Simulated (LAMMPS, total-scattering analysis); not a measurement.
**A molecular-dynamics model of 73P2O5-5BeO-8MnO-14MgO (mol %) and its diffraction**

The run below follows 73P2O5-5BeO-8MnO-14MgO (mol %) down in temperature and asks what total scattering would show at each stop.

Method: classical molecular dynamics (LAMMPS) with the Morse and Coulomb pair potential with partial charges (Pedone, Malavasi, Menziani, Cormack and Segre, J. Phys. Chem. B 110, 11780 (2006)). Composition: P 25.8, Be 0.8, Mn 1.5, Mg 2.5, O 69.4 atom %; 604 atoms.

## The run

The step of 2 fs has to resolve the fastest vibration, that of the lightest atoms and stiffest bonds. The random start is relaxed with capped moves and melted at fixed volume, so that it is forgotten as far as a few ps allow. The hottest part of the cooling also runs at fixed volume, because an open network can foam at zero pressure; below that the barostat finds the density. Long-range Coulomb forces go by PPPM, as in the potential's fit.

Contents of in.lmp:

```
# melt and quench of 73P2O5-5BeO-8MnO-14MgO (mol %)
units metal
atom_style charge
boundary p p p
region box block 0 20.2084 0 20.2084 0 20.2084
create_box 5 box
mass 1 30.9738   # P
mass 2 9.0122   # Be
mass 3 54.9380   # Mn
mass 4 24.3050   # Mg
mass 5 15.9990   # O
create_atoms 1 random 156 3421 NULL overlap 1.5 maxtry 2000
create_atoms 2 random 5 3428 NULL overlap 1.5 maxtry 2000
create_atoms 3 random 9 3435 NULL overlap 1.5 maxtry 2000
create_atoms 4 random 15 3442 NULL overlap 1.5 maxtry 2000
create_atoms 5 random 419 3449 NULL overlap 1.5 maxtry 2000
pair_style hybrid/overlay pedone 5.5 coul/long 8.0
pair_coeff * * coul/long
pair_coeff 1 5 pedone 0.831326 2.585833 1.800790 1   # P-O
pair_coeff 2 5 pedone 0.239919 2.527420 1.815405 1   # Be-O
pair_coeff 3 5 pedone 0.029658 1.997543 2.852075 3   # Mn-O
pair_coeff 4 5 pedone 0.038908 2.281000 2.586153 5   # Mg-O
pair_coeff 5 5 pedone 0.042395 1.379316 3.618701 22   # O-O
set type 1 charge 3
set type 2 charge 1.2
set type 3 charge 1.2
set type 4 charge 1.2
set type 5 charge -1.2
kspace_style pppm 1.0e-4
neigh_modify delay 0 every 1 check yes
thermo_style custom step time temp pe press density
thermo_modify norm yes
timestep 0.002
thermo 100
minimize 1e-4 1e-4 200 2000
reset_timestep 0
velocity all create 3500 3422 mom yes dist gaussian
fix lim all nve/limit 0.05
fix lan all langevin 3500 3500 0.2 3423 zero yes
thermo 500
run 1000 post no
unfix lim
unfix lan
thermo 1333
fix md all nvt temp 3500 3500 0.2
run 4000 post no
unfix md
thermo 2166
fix md all nvt temp 3500 2200 0.2
run 4333 post no
unfix md
thermo 133
fix md all npt temp 2200 2000 0.2 iso 0 0 2
run 667 post no
unfix md
thermo 1250
fix md all npt temp 2000 2000 0.2 iso 0 0 2
run 2500 post no
unfix md
print "== production at 2000 K"
dump d all custom 200 s0.traj id type xu yu zu
dump_modify d sort id format float %.3f
thermo 100
fix md all npt temp 2000 2000 0.2 iso 0 0 2
run 4000 post no
unfix md
undump d
[... 1 more blocks of the same form, at 900 K ...]
thermo 400
fix md all npt temp 900 300 0.2 iso 0 0 2
run 2000 post no
unfix md
thermo 1250
fix md all npt temp 300 300 0.2 iso 0 0 2
run 2500 post no
unfix md
print "== production at 300 K"
dump d all custom 200 s2.traj id type xu yu zu
dump_modify d sort id format float %.3f
thermo 100
fix md all npt temp 300 300 0.2 iso 0 0 2
run 4000 post no
unfix md
undump d
```

```console
$ lmp -in in.lmp -log none -nocite
```

```text
[a thinned log: between the lines shown up to 5 are left out unmarked, longer gaps are marked]
LAMMPS (22 Jul 2025 - Update 4)
Created orthogonal box = (0 0 0) to (20.2084 20.2084 20.2084)
Created 156 atoms
Created 5 atoms
Created 9 atoms
Created 15 atoms
Created 419 atoms
PPPM initialization ...
  G vector (1/distance) = 0.38931854
  grid = 24 24 24
  estimated relative force accuracy = 5.6219829e-05
   Step          Time           Temp          PotEng         Press         Density
         0   0              0              0.36003845     755918.59      2.5029876
       100   0.2            0             -21.140758     -9229.678       2.5029876
  Energy initial, next-to-last, final =
[... 8 lines left out ...]
   Step          Time           Temp          PotEng         Press         Density
[... 8 lines left out ...]
      6498   12.996         3197.349      -21.015429      4572.405       2.5029876
[... 8 lines left out ...]
      9842   19.684         2052.7376     -21.166972     -7527.4463      2.4418253
[... 8 lines left out ...]
== production at 2000 K (one thermo line in eight is kept)
[... 8 lines left out ...]
   Step          Time           Temp          PotEng         Press         Density
[... 8 lines left out ...]
   Step          Time           Temp          PotEng         Press         Density
== production at 900 K (one thermo line in eight is kept)
     23400   46.8           899.72875     -21.343069      698.08421      2.4971614
[... 8 lines left out ...]
     27200   54.4           769.26684     -21.362134      5719.8605      2.4984707
[... 8 lines left out ...]
     30000   60             294.89242     -21.427897     -3024.2284      2.535321
     31167   62.334         292.05754     -21.426998     -1424.3046      2.5366685
Loop time of 9.19482 s on 1 MPI rank(s) for 2500 steps with 604 atoms
== production at 300 K (one thermo line in eight is kept)
   Step          Time           Temp          PotEng         Press         Density
     31167   62.334         292.05754     -21.426999     -1424.7673      2.5366685
     31900   63.8           286.41719     -21.426752      3879.5327      2.5342654
     32700   65.4           295.33783     -21.429734      1974.3836      2.5365251
     33500   67             300.15938     -21.431404      6176.8964      2.5445677
     34300   68.6           279.90069     -21.426927     -5590.7308      2.5178385
     35100   70.2           293.396       -21.425898     -886.93883      2.5215584
Loop time of 14.79 s on 1 MPI rank(s) for 4000 steps with 604 atoms
```

Time and hardware: 2.1 min on 1 thread of Arm Neoverse V2 (shared host), peak memory 0.1 GiB.

## Analysis

S(Q) is the Faber–Ziman total, Σ ci cj fi fj (Sij − 1)/⟨f⟩² + 1. Below 4 Å⁻¹ the partials are summed on the cell's own reciprocal vectors (from 0.31 Å⁻¹) and folded with a Gaussian of σ = 0.07 Å⁻¹; above it they are transforms of g(r) out to 10.2 Å, tapered over the last 40 %. X-rays take neutral-atom form factors, neutrons coherent lengths (P 5.13, Be 7.79, Mn -3.75, Mg 5.375, O 5.8037 fm). G(r) = 4πrρ₀[g(r) − 1] carries the resolution of a Lorch-windowed transform up to 22 Å⁻¹. The patterns are simulated, not measured. The potential has fixed partial charges and no three-body term, so angles and changes of cation coordination with composition are its weak points, and some glasses come out too dense. Each stop is averaged over 20 frames.

```csv
T (K),state,density (g/cm³),first clear X-ray maximum (Å⁻¹),its height (X-ray),first clear neutron maximum (Å⁻¹),its height (neutron),P–O (Å),O around P,Mg–O (Å),O on one former (%),held,"D over the elements, rough (10⁻⁹ m²/s)"
2000,viscous,2.404,1.79,1.82,1.78,1.43,1.53,4.05,2.03,49.2,pressure,0.16 to 0.29
900,rigid,2.486,1.77,1.93,1.76,1.49,1.53,4.08,1.99,47.9,pressure,-
300,rigid,2.533,1.79,1.92,1.78,1.45,1.54,4.13,2.00,46.4,pressure,-
```

neutron S(Q):

```tsv
Q (Å⁻¹)	2000 K	900 K	300 K
0.8	0.34	0.25	0.23
1.1	0.39	0.36	0.34
1.4	0.85	0.79	0.81
1.7	1.31	1.43	1.37
2.0	0.96	1.00	1.06
2.3	0.61	0.58	0.56
2.6	0.56	0.54	0.55
2.9	0.89	0.84	0.92
3.2	0.89	0.94	0.91
3.5	0.91	0.92	0.94
3.8	0.89	0.90	0.86
4.1	0.86	0.87	0.86
4.4	0.91	0.90	0.90
4.7	1.03	1.01	1.01
5.0	1.23	1.21	1.20
5.3	1.40	1.44	1.41
5.6	1.33	1.40	1.43
5.9	1.10	1.11	1.16
6.2	0.94	0.92	0.91
6.5	0.84	0.85	0.83
6.8	0.79	0.78	0.78
7.1	0.76	0.73	0.73
7.4	0.80	0.76	0.74
7.7	0.93	0.89	0.87
8.0	1.07	1.08	1.09
8.3	1.13	1.18	1.21
8.6	1.13	1.16	1.17
8.9	1.09	1.10	1.09
```

At 300 K the maxima of S(Q), Q in Å⁻¹ (height), are X-ray: 1.79 (1.92), 5.31 (1.29), 8.52 (1.21), 13.05 (1.13); neutron: 1.78 (1.45), 3.30 (0.94), 5.47 (1.46), 8.36 (1.22). Its shells:

| pair | first peak (Å) | g there | first minimum (Å) | g there | neighbours | X-ray weight (f = Z) | neutron weight |
| --- | --- | --- | --- | --- | --- | --- | --- |
| P–O | 1.54 | 19.2 | 1.98 | 0.04 | 4.1 O per P, 1.5 P per O | 0.42 | 0.35 |
| Mg–O | 2.00 | 6.3 | 2.76 | 0.13 | 4.3 O per Mg, 0.2 Mg per O | 0.03 | 0.04 |
| Mn–O | 2.20 | 4.8 | 2.80 | 0.24 | 4.7 O per Mn, 0.1 Mn per O | 0.04 | -0.01 |
| O–O | 2.48 | 5.3 | 2.84 | 0.67 | 5.3 | 0.30 | 0.54 |
| P–P | 3.10 | 7.5 | 3.52 | 0.11 | 2.9 | 0.15 | 0.06 |
| P–Mg | 3.41 | 4.5 | 3.82 | 0.49 | 0.4 Mg per P, 4.4 P per Mg | 0.02 | 0.01 |
| P–Mn | 3.47 | 4.2 | 4.04 | 0.42 | 0.3 Mn per P, 5.4 P per Mn | 0.03 | 0.00 |

Bonded neighbours (only these pairs count: cutoffs P–O 1.98 Å, Mn–O 2.8 Å, Mg–O 2.76 Å): P: 4 89 %, 5 9.0 %, 6 1.8 %; Mn: 3 2.8 %, 4 33 %, 5 56 %, 6 8.3 %; Mg: 3 12 %, 4 48 %, 5 38 %, 6 1.7 %; O: 1 23 %, 2 74 %, 3 2.4 %. Bridging oxygens per network former of four or fewer bonds: P: Q1 1.6 %, Q2 37 %, Q3 54 %, Q4 7.7 %. Oxygen by network formers bound (Si, B, P, Ge and Al count): one 46 %, two 54 %. O–P–O peak at 110°, P–O–P peak at 160° and O–Mn–O peak at 92°. These counts come from 4 frames.

**Reading.** From 2000 to 300 K the sample goes from a slowly flowing liquid to rigid on the time of the run, and the density goes from 2.404 to 2.533 g/cm³. The first P–O shell holds 4.1 O at 1.54 Å, and g falls to nearly zero behind it. The first Mg–O shell holds 4.3 O at 2.00 Å. Unlike atoms are nearest: the pair functions peak at 1.54 Å (P–O) and 2.48 Å (O–O). The ratio of these peaks, 1.61 (±0.04), compares with 1.73 for a triangle, 1.63 for a tetrahedron and 1.41 for an octahedron, and P has 4.1 anions. The weights that differ most between the probes (X-ray, neutron): O–O 0.30 and 0.54, P–P 0.15 and 0.06 and P–O 0.42 and 0.35. The first neutron maximum, at 1.78 Å⁻¹, has Q r₁ = 2.7, far below the 7.7 of dense packing: it marks order on a period of 3.5 Å, between structural units. The quench is many orders of magnitude faster than melt spinning, so the glass is little relaxed.

[Logs are printed without paths, hosts, clocks, repeated set-up lines and the standing remarks that a program may print on its own settings, such as how far it seeks lower states.]
